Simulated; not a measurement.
# SnPHO3 (Cc): band gap by G0W0 on PBE, part 2 of 2

How far does one-shot GW move the PBE gap of SnPHO3 (Cc)?

PBE, then G0W0 on it, plane waves, PAW. Known limits of the many-body steps: finite bands, screening cutoff and k mesh; no spin-orbit coupling in G0W0.

So far. Step 3 (Bands along the symmetry lines): Over mesh and path the gap is 3.573 eV, from k = (0.100, 0.100, -0.100) to k = (0.000, 0.000, -0.450). The least direct gap found is 3.774 eV, at k = Γ. On the 4×4×6 mesh alone the same run gives 3.596 eV, so that mesh misses an edge of PBE: 3.596 − 3.573 = +0.023 eV. Step 4 (One-shot GW): Over all 9 irreducible mesh points the G0W0 gap is 5.296 eV, from k = Γ to k = (0.000, 0.000, -0.500). The PBE gap of this run on the mesh is 3.596 eV.

In doubt: masses and optical values from hybrid runs of this build are listed as unsure (in some of the runs), which bears on the screening that GW takes from such a start.

**5. Spin-orbit coupling**

This run has two-component orbitals with spin-orbit coupling.

This step: DFT, PBE with spin-orbit coupling, plane waves, PAW; PAW set soft_1.

Contents of input.yaml:

```yaml
crystal:
  lattice:
    - [3.53785, -6.1734, 0.0]
    - [3.53785, 6.1734, 0.0]
    - [-2.4064519505, 0.0, 4.0161146174]
  atoms:
    - { symbol: Sn, position: [0.0346348397, 0.7576168482, 0.9413116492] }
    - { symbol: Sn, position: [0.7576168482, 0.0346348397, 0.4413116492] }
    - { symbol: H, position: [0.4125363365, 0.3019608886, 0.896928282] }
    - { symbol: H, position: [0.3019608886, 0.4125363365, 0.396928282] }
    - { symbol: P, position: [0.6386177545, 0.3656956079, 0.108934328] }
    - { symbol: P, position: [0.3656956079, 0.6386177545, 0.608934328] }
    - { symbol: O, position: [0.762687513, 0.6070401173, 0.4190579079] }
    - { symbol: O, position: [0.6070401173, 0.762687513, 0.9190579079] }
    - { symbol: O, position: [0.5656347291, 0.1431609431, 0.173991049] }
    - { symbol: O, position: [0.1431609431, 0.5656347291, 0.673991049] }
    - { symbol: O, position: [0.7922713772, 0.3988630448, 0.916646784] }
    - { symbol: O, position: [0.3988630448, 0.7922713772, 0.416646784] }
kpoints:
  mp_grid: { grid: [4, 4, 6] }
  band_path:
    path:
      - [0.0, 0.0, 0.0]
      - [0.0, 0.0, -0.5]
      - [-0.48091929, 0.48091929, -0.5]
      - [0.48091929, 0.51908071, -0.5]
      - [0.5, 0.5, -0.5]
      - [-0.5, 0.5, 0.0]
      - [0.0, 0.5, -0.5]
      - [0.0, 0.5, 0.0]
      - [0.1, 0.1, -0.1]
      - [0.0, 0.0, -0.45]
    npoints: 1
hamiltonian:
  xc: pbe
  pseudopotentials: { kind: paw_fr, paw: { folder: soft_1 } }
scf:
  occupations: { method: fixed }
  n_extra_bands: 16
magnetization:
  noncollinear: true
  spin_orbit: true
output:
  eigenvalues: true
  forces: true
  stress: true
  write_density: true
  write_potential: true
  elf: true
  volumetric_format: npy
```

Launch:

```console
$ dft run input.yaml --threads 2 --pin off --max-ram 92160MiB --backend cuda --events-out ev --progress --plain --runs-dir out --devices 1 --max-vram 13GiB
```

Elapsed: 10 s, on 1 × NVIDIA H100 80GB HBM3 (shared by 6 runs) with 2 threads of AMD EPYC 7R13 (Zen 3), shared host; peak memory 1.4 GiB.

This step gave:

| Quantity | Value |
| --- | --- |
| pressure | 1.807 GPa |
| gap | 3.534 eV |
| valence top at | k = (0.100, 0.100, -0.100) |
| conduction bottom at | k = (0.000, 0.000, -0.450) |
| least direct gap | 3.752 eV |

Over mesh and listed points the gap is 3.534 eV, from k = (0.100, 0.100, -0.100) to k = (0.000, 0.000, -0.450). The least direct gap found is 3.752 eV, at k = Γ. On the 4×4×6 mesh alone the same run gives 3.565 eV, so that mesh misses an edge of PBE+SOC: 3.565 − 3.534 = +0.031 eV. PBE+SOC against PBE: 3.534 − 3.573 = −0.039 eV, with the same mesh, set of files (read in its fully relativistic form for the spin-orbit run) and cutoff, and both edges at the same k points. The spin-orbit run sees mesh and listed points alone, so its gap is an upper bound: the coupling can move an edge off these points, the more so as this crystal has no centre of inversion, and the change over the zone, its sign included where it is small, is not known.

**6. Side by side**

Each gap is the least one over the points named; times are wall times on shared hosts, not benchmarks. A G0W0 time includes the run's own self-consistent start. Runs with listed points see these and the mesh alone, so an edge that moves elsewhere is missed. Rows marked * are further runs, not shown as steps, whose inputs differ from the G0W0 step on the same start in the columns given; solver thresholds can differ too.

```
    level   mesh       files, cutoff   bands summed, screening                         points  gap (eV)             valence top       conduction bottom  least direct gap (eV)   time
      PBE  4×4×6  soft_1 PAW, 420 eV                         -                  mesh and path     3.573  (0.100, 0.100, -0.100)  (0.000, 0.000, -0.450)                  3.774   11 s
  PBE+SOC  4×4×6  soft_1 PAW, 420 eV                         -         mesh and listed points     3.534  (0.100, 0.100, -0.100)  (0.000, 0.000, -0.450)                  3.752   10 s
G0W0@PBE*  2×2×4  soft_1 PAW, 420 eV                170, 48 eV  all 9 irreducible mesh points     5.059                       Γ  (0.000, 0.000, -0.500)                  5.304  8.6 s
G0W0@PBE*  2×2×4  soft_1 PAW, 420 eV                412, 96 eV  all 9 irreducible mesh points     5.179                       Γ  (0.000, 0.000, -0.500)                  5.427   18 s
 G0W0@PBE  2×2×4  soft_1 PAW, 420 eV               844, 160 eV  all 9 irreducible mesh points     5.296                       Γ  (0.000, 0.000, -0.500)                  5.549   31 s
G0W0@PBE*  2×2×2  soft_1 PAW, 420 eV                412, 96 eV  all 6 irreducible mesh points     5.180                       Γ  (0.000, 0.000, -0.500)                  5.426   16 s
G0W0@PBE*  2×2×4  soft_1 PAW, 420 eV  412, 96 eV, plasmon pole  all 9 irreducible mesh points     5.190                       Γ  (0.000, 0.000, -0.500)                  5.438   41 s
```

**7. Summary of results**

```json
{
 "PBE gap over mesh and path": "3.573 eV, from k = (0.100, 0.100, -0.100) to k = (0.000, 0.000, -0.450)",
 "G0W0@PBE gap over all 9 irreducible mesh points": "5.296 eV, from k = Γ to k = (0.000, 0.000, -0.500)",
 "PBE+SOC gap over mesh and listed points": "3.534 eV",
 "GW settings": "2×2×4 mesh, 806 empty bands, screening to 160 eV, PAW set soft_1 files",
 "known limits": "finite bands, screening cutoff and k mesh; no spin-orbit coupling in G0W0"
}
```

**Reading.** Over all 9 irreducible mesh points the G0W0 gap is 5.296 eV, from k = Γ to k = (0.000, 0.000, -0.500). The PBE gap of this run on the mesh is 3.596 eV. The two states that bound the G0W0 gap lie that far apart at the start, so the correction of the gap is 5.296 − 3.596 = +1.700 eV. The valence state moves by 3.426 − 4.551 = −1.125 eV and the conduction state by 8.722 − 8.148 = +0.574 eV, on the run's own scale; with 170 bands the edge states move by −0.547 and +0.916 eV, so the split between the edges depends on the bands and cutoff. Over mesh and path, PBE puts the valence top at k = (0.100, 0.100, -0.100) and conduction bottom at k = (0.000, 0.000, -0.450), where no G0W0 correction was computed. The G0W0 gap over the whole zone is therefore not known from this run; at its settings it can only be equal to or under the 5.296 eV found, and no correction is carried over from another point. For the start itself the gap is 3.573 eV over mesh and path and 3.596 eV on the mesh of the G0W0 run, in runs that differ in mesh (4×4×6 and 2×2×4). From 170 bands and 48 eV to 844 bands and 160 eV the gap moves by 5.296 − 5.059 = +0.237 eV (rung by rung 5.059, 5.179, 5.296 eV); bands and screening cutoff rise together, so their parts are not told apart. A line in one over the bands through the two highest rungs gives 5.296 + (5.296 − 5.179) × 412 / (844 − 412) = 5.408 eV, and through the pair below 5.179 + (5.179 − 5.059) × 170 / (412 − 170) = 5.263 eV. The two differ by 0.145 eV, not under the 0.030 eV asked, so the law does not hold well over these rungs and the limit is not known. With the 2×2×2 mesh in place of the 2×2×4 mesh and all else as in the G0W0@PBE row with 412 bands, the gap differs by 5.180 − 5.179 = +0.001 eV, and that of the start by 3.596 − 3.596 = +0.000 eV. With the plasmon pole model in place of the contour deformation model and all else as in the G0W0@PBE row with 412 bands, the gap differs by 5.190 − 5.179 = +0.011 eV. G0W0 on other starts in this series, not shown as steps and not all at these settings: 5.447 eV on r2SCAN (2×2×4, soft_1 PAW, 412 bands, 96 eV) and 5.713 eV on HSE06 (2×2×4, soft_1 PAW, 412 bands, 96 eV). PBE+SOC against PBE: 3.534 − 3.573 = −0.039 eV, with the same mesh, set of files (read in its fully relativistic form for the spin-orbit run) and cutoff, and both edges at the same k points. The spin-orbit run sees mesh and listed points alone, so its gap is an upper bound: the coupling can move an edge off these points, the more so as this crystal has no centre of inversion, and the change over the zone, its sign included where it is small, is not known. What spin-orbit coupling does to the G0W0 levels was not computed, so no sum with the G0W0 gap is formed. The G0W0 runs are scalar-relativistic. G0W0@PBE runs of this series with other atomic data on the same mesh, not shown as steps, give 5.177 eV (hard PAW, 930 eV, 420 bands, screening to 96 eV; the table's row with the same empty bands and screening cutoff has 5.179 eV); where bands and cutoffs differ too, the part of the files is not isolated.

[Paths, hosts, dates, memory and timing lines, banners, echoed tables and standing remarks are left out of the program output.]

[Logs are printed without paths, hosts, clocks, repeated set-up lines and the standing remarks that a program may print on its own settings, such as how far it seeks lower states.]

[Runs of the session that timed out or met a known fault of the program may be left out.]

[Cells called generated may have been cut or substituted from an entry of the Crystallography Open Database or the Materials Project.]

[Hosts, paths, dates, database ids (printed as entryN), source tags and the programs' standing remarks are cut or masked in the printed files.]

[Where an RPA ε∞ is given, it is that of the G0W0 mesh and is not shown converged in it. Names of k-points follow the symmetry that the program found, which can be lower than the space group named. Band edges on a path are those of the sampled points; other points can move an edge, and change direct to indirect where valleys lie close.]

[Hybrid gaps are those of their k-mesh and are not shown converged in it.]
